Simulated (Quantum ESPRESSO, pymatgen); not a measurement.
**How much do settings move the PBEsol cell of Mo3Os?**

The experiment: a structure determination of Mo3Os (Journal of Low Temperature Physics 57 529 1984; from the Crystallography Open Database) gives coordinates of symmetry Pm-3n and, in the standard setting, a = 4.9680 Å; the temperature isn't stated. Of 1 other database entry left by a screen for date, conditions and known doubts (one for each paper, copies merged, outliers from papers on other subjects dropped), 1 agrees within 0.3 % on the edges; its volume differs by +0.1 %. The calculations give a static lattice, without the thermal and zero-point expansion that the measured cell holds, so a cell somewhat smaller than measured can be the better one. Before PBEsol is judged against this, how far do numerical settings move its result?

Program: Quantum ESPRESSO 7.5. Level of theory: plane-wave DFT, scalar-relativistic, without spin-orbit coupling; levels PBEsol, program as each step says. Results are calculated unless marked as measured.

This is a report of a sequence of runs, with most program output left out.

## (1) The structure

Symmetry: Pm-3n, No. 223, cubic system. Conventional cell: a = 4.968 Å, b = 4.968 Å, c = 4.968 Å, α = 90.00°, β = 90.00°, γ = 90.00°. Nearest to Mo lie 2 Mo at 2.48 Å and 4 Os at 2.78 Å. Nearest to Os lie 12 Mo at 2.78 Å. Farther neighbours are not listed.

## (2) PBEsol, the base run (Quantum ESPRESSO, GBRV 1.5 ultrasoft)

PBEsol is the base level; it sets the cell against which the other runs are read. The cutoff is 544 eV.

The input, pw.in:

```
&control
  calculation = 'vc-relax'
  pseudo_dir = './'
  outdir = './tmp'
  disk_io = 'none'
  tstress = .true.
  tprnfor = .true.
  forc_conv_thr = 3.89e-04
  etot_conv_thr = 1.0e-4
  nstep = 60
/
&system
  ibrav = 0
  nat = 8
  ntyp = 2
  ecutwfc = 40
  ecutrho = 240
  occupations = 'smearing'
  smearing = 'fd'
  degauss = 0.00367
/
&electrons
  conv_thr = 4.0e-08
  mixing_beta = 0.4
  electron_maxstep = 120
/
&ions
/
&cell
  press_conv_thr = 0.15
/
ATOMIC_SPECIES
  Mo 95.950 mo_pbesol_v1.uspp.F.UPF
  Os 190.230 os_pbesol_v1.2.uspp.F.UPF
CELL_PARAMETERS angstrom
  4.96800000 0.00000000 0.00000000
  0.00000000 4.96800000 0.00000000
  0.00000000 0.00000000 4.96800000
ATOMIC_POSITIONS crystal
  Mo 0.25000000 0.00000000 0.50000000
  Mo 0.50000000 0.75000000 0.00000000
  Mo 0.75000000 0.00000000 0.50000000
  Mo 0.50000000 0.25000000 0.00000000
  Mo 0.00000000 0.50000000 0.75000000
  Mo 0.00000000 0.50000000 0.25000000
  Os 0.00000000 0.00000000 0.00000000
  Os 0.50000000 0.50000000 0.50000000
K_POINTS automatic
  7 7 7 0 0 0
```

Command:

```console
OMP_NUM_THREADS=1 mpirun -n 8 pw.x -nk 8 -in pw.in > pw.x.log
```

Run time: 1.8 min. Hardware: 8 MPI ranks of Arm Neoverse V1, shared host; peak memory 1.4 GiB; 15 min of CPU time.

The steps of the relaxation:

```csv
step,energy less that of the first step (eV),largest force (eV/Å),volume (Å³)
1,0.0000,0.0000,122.62
2,-0.0248,0.0000,119.41
3,-0.0346,0.0000,120.53
4,-0.0346,0.0000,120.51
5,-0.0333,0.0000,120.51
```

```csv
"conventional cell, symmetrised",before,after,change
a (Å),4.968,4.939,-0.6 %
b (Å),4.968,4.939,-0.6 %
c (Å),4.968,4.939,-0.6 %
volume (Å³/atom),15.33,15.06,-1.7 %
```

The relaxed structure:

```xyz
8
Lattice="4.9394 0.0000 0.0000 0.0000 4.9394 0.0000 0.0000 0.0000 4.9394" Properties=species:S:1:pos:R:3 pbc="T T T"
Mo    1.2348    0.0000    2.4697
Mo    2.4697    3.7045    0.0000
Mo    3.7045    0.0000    2.4697
Mo    2.4697    1.2348    0.0000
Mo    0.0000    2.4697    3.7045
Mo    0.0000    2.4697    1.2348
Os    0.0000    0.0000    0.0000
Os    2.4697    2.4697    2.4697
```

Quantum ESPRESSO ends a cell relaxation with one calculation on a basis chosen anew, whose energy isn't comparable with those of the walk. The program keeps the symmetry of the start, so no distortion to lower symmetry was tested.

Conventional cell: a = 4.9394 Å (-0.58 %); volume 15.063 Å³ an atom.

PBEsol: volume error -1.7 %.

## (3) PBEsol, cutoff 735 eV

This run takes the base input with another plane-wave cutoff, for wavefunctions and density alike. Stress converges more slowly with the basis than energy does, so cells feel a low cutoff first.

Edit pw.in of step 2 so:

```diff
@@ -15,4 +15,4 @@
   ntyp = 2
-  ecutwfc = 40
-  ecutrho = 240
+  ecutwfc = 54
+  ecutrho = 324
   occupations = 'smearing'
```

The job ended after 3 min (8 MPI ranks; peak memory 1.9 GiB; 24 min of CPU time).

Conventional cell: a = 4.9395 Å (-0.57 %); volume 15.065 Å³ an atom.

PBEsol, cutoff 735 eV: volume error -1.7 %, against -1.7 % for PBEsol; the edges move by 0.00 % at most.

## (4) PBEsol, k-mesh 5×5×5

This run takes the base input with another k-mesh, to see whether the cell has converged in Brillouin-zone sampling.

Edit pw.in of step 3 so:

```diff
@@ -15,4 +15,4 @@
   ntyp = 2
-  ecutwfc = 54
-  ecutrho = 324
+  ecutwfc = 40
+  ecutrho = 240
   occupations = 'smearing'
@@ -48,2 +48,2 @@
 K_POINTS automatic
-  7 7 7 0 0 0
+  5 5 5 0 0 0
```

It took 73 s on 8 MPI ranks; peak memory 1.2 GiB.

Conventional cell: a = 4.9402 Å (-0.56 %); volume 15.071 Å³ an atom.

PBEsol, k-mesh 5×5×5: volume error -1.7 %, against -1.7 % for PBEsol; the edges move by 0.02 % at most.

## (5) PBEsol, cutoff 408 eV

Edit pw.in of step 4 so:

```diff
@@ -15,4 +15,4 @@
   ntyp = 2
-  ecutwfc = 40
-  ecutrho = 240
+  ecutwfc = 30
+  ecutrho = 180
   occupations = 'smearing'
@@ -48,2 +48,2 @@
 K_POINTS automatic
-  5 5 5 0 0 0
+  7 7 7 0 0 0
```

Run time: 83 s. Hardware: 8 MPI ranks; peak memory 0.83 GiB.

Conventional cell: a = 4.9135 Å (-1.10 %); volume 14.828 Å³ an atom.

The last calculation, on a fresh basis, leaves -1.31 GPa. That residue limits the comparison, and a cutoff test may show a larger error.

PBEsol, cutoff 408 eV: volume error -3.3 %, against -1.7 % for PBEsol; the edges move by 0.52 % at most.

## (6) PBEsol, k-mesh 9×9×9

Edit pw.in of step 5 so:

```diff
@@ -15,4 +15,4 @@
   ntyp = 2
-  ecutwfc = 30
-  ecutrho = 180
+  ecutwfc = 40
+  ecutrho = 240
   occupations = 'smearing'
@@ -48,2 +48,2 @@
 K_POINTS automatic
-  7 7 7 0 0 0
+  9 9 9 0 0 0
```

Wall time 2.8 min (8 MPI ranks); peak memory 1.4 GiB; 23 min of CPU time.

Conventional cell: a = 4.9399 Å (-0.56 %); volume 15.069 Å³ an atom.

PBEsol, k-mesh 9×9×9: volume error -1.7 %, against -1.7 % for PBEsol; the edges move by 0.01 % at most.

## (7) PBEsol (QE, PseudoDojo)

Quantum ESPRESSO runs PBEsol again with another set of potentials, PseudoDojo 0.4.1 norm-conserving, and a cutoff of 1143 eV that wasn't tested.

Edit pw.in of step 6 so:

```diff
@@ -15,4 +15,4 @@
   ntyp = 2
-  ecutwfc = 40
-  ecutrho = 240
+  ecutwfc = 84
+  ecutrho = 336
   occupations = 'smearing'
@@ -32,4 +32,4 @@
 ATOMIC_SPECIES
-  Mo 95.950 mo_pbesol_v1.uspp.F.UPF
-  Os 190.230 os_pbesol_v1.2.uspp.F.UPF
+  Mo 95.950 Mo.upf
+  Os 190.230 Os.upf
 CELL_PARAMETERS angstrom
@@ -48,2 +48,2 @@
 K_POINTS automatic
-  9 9 9 0 0 0
+  7 7 7 0 0 0
```

Wall time 4.4 min (8 MPI ranks); peak memory 1.5 GiB.

Conventional cell: a = 4.9438 Å (-0.49 %); volume 15.104 Å³ an atom.

PBEsol (QE, PseudoDojo): volume error -1.5 %, against -1.7 % for PBEsol; the edges move by 0.09 % at most.

## (8) PBEsol, at most 3 SCF cycles

The next run changes the settings shown in the input.

Edit pw.in of step 7 so:

```diff
@@ -9,3 +9,3 @@
   etot_conv_thr = 1.0e-4
-  nstep = 60
+  nstep = 30
 /
@@ -15,4 +15,4 @@
   ntyp = 2
-  ecutwfc = 84
-  ecutrho = 336
+  ecutwfc = 40
+  ecutrho = 240
   occupations = 'smearing'
@@ -24,3 +24,3 @@
   mixing_beta = 0.4
-  electron_maxstep = 120
+  electron_maxstep = 3
 /
@@ -32,4 +32,4 @@
 ATOMIC_SPECIES
-  Mo 95.950 Mo.upf
-  Os 190.230 Os.upf
+  Mo 95.950 mo_pbesol_v1.uspp.F.UPF
+  Os 190.230 os_pbesol_v1.2.uspp.F.UPF
 CELL_PARAMETERS angstrom
```

Elapsed: 9.5 s, on 8 MPI ranks; peak memory 1.2 GiB.

The fault put into the input: too few SCF iterations (max_iter = 3).

No self-consistent density was reached, so no force or stress could be trusted. The cure is the default iteration limit.

## (9) All runs together

```csv
run,Δa (%),ΔV (%),wall time
PBEsol,-0.58,-1.7,1.8 min
"PBEsol, cutoff 735 eV",-0.57,-1.7,3 min
"PBEsol, k-mesh 5×5×5",-0.56,-1.7,73 s
"PBEsol, cutoff 408 eV",-1.10,-3.3,83 s
"PBEsol, k-mesh 9×9×9",-0.56,-1.7,2.8 min
"PBEsol (QE, PseudoDojo)",-0.49,-1.5,4.4 min
```

Quantum ESPRESSO times are on 8 MPI ranks of Arm Neoverse V1, shared host.

## (10) Summary of results

```json
{
  "measured volume": "15.327 Å³ an atom",
  "PBEsol, base settings": "15.063 Å³ an atom (-1.7 %)",
  "range over the runs of the table": "-3.3 to -1.5 %"
}
```

Among the runs of the table, settings and potentials move the PBEsol volume by 1.5 points at most (PBEsol, cutoff 408 eV) and single edges by 0.52 %, against a volume error of -1.7 % in the base run. A denser mesh and a higher cutoff move no edge by more than 0.02 %. With other potentials the volume differs by +0.3 points (PBEsol (QE, PseudoDojo)); their own cutoffs and meshes weren't tested, so this compares set-ups and not programs. Thermal and zero-point motion add to the measured volume, from a few tenths of a percent in stiff or open networks to a few percent in soft salts, soft metals and crystals of the lightest elements. A static lattice lacks it, so the fair target lies below the measured volume, by an amount that wasn't calculated. No run shown here has spin-orbit coupling, which can matter for elements this heavy. The series held 8 more runs that this account leaves out, of which 1 used unsound settings on purpose. Their results may lie outside the ranges given here.

[Logs are printed without paths, hosts, clocks, repeated set-up lines and the standing remarks that a program may print on its own settings, such as how far it seeks lower states.]

[Hosts, paths, dates, database ids (printed as entryN), source tags and the programs' standing remarks are cut or masked in the printed files.]

[Quantum ESPRESSO's closing line is left out.]
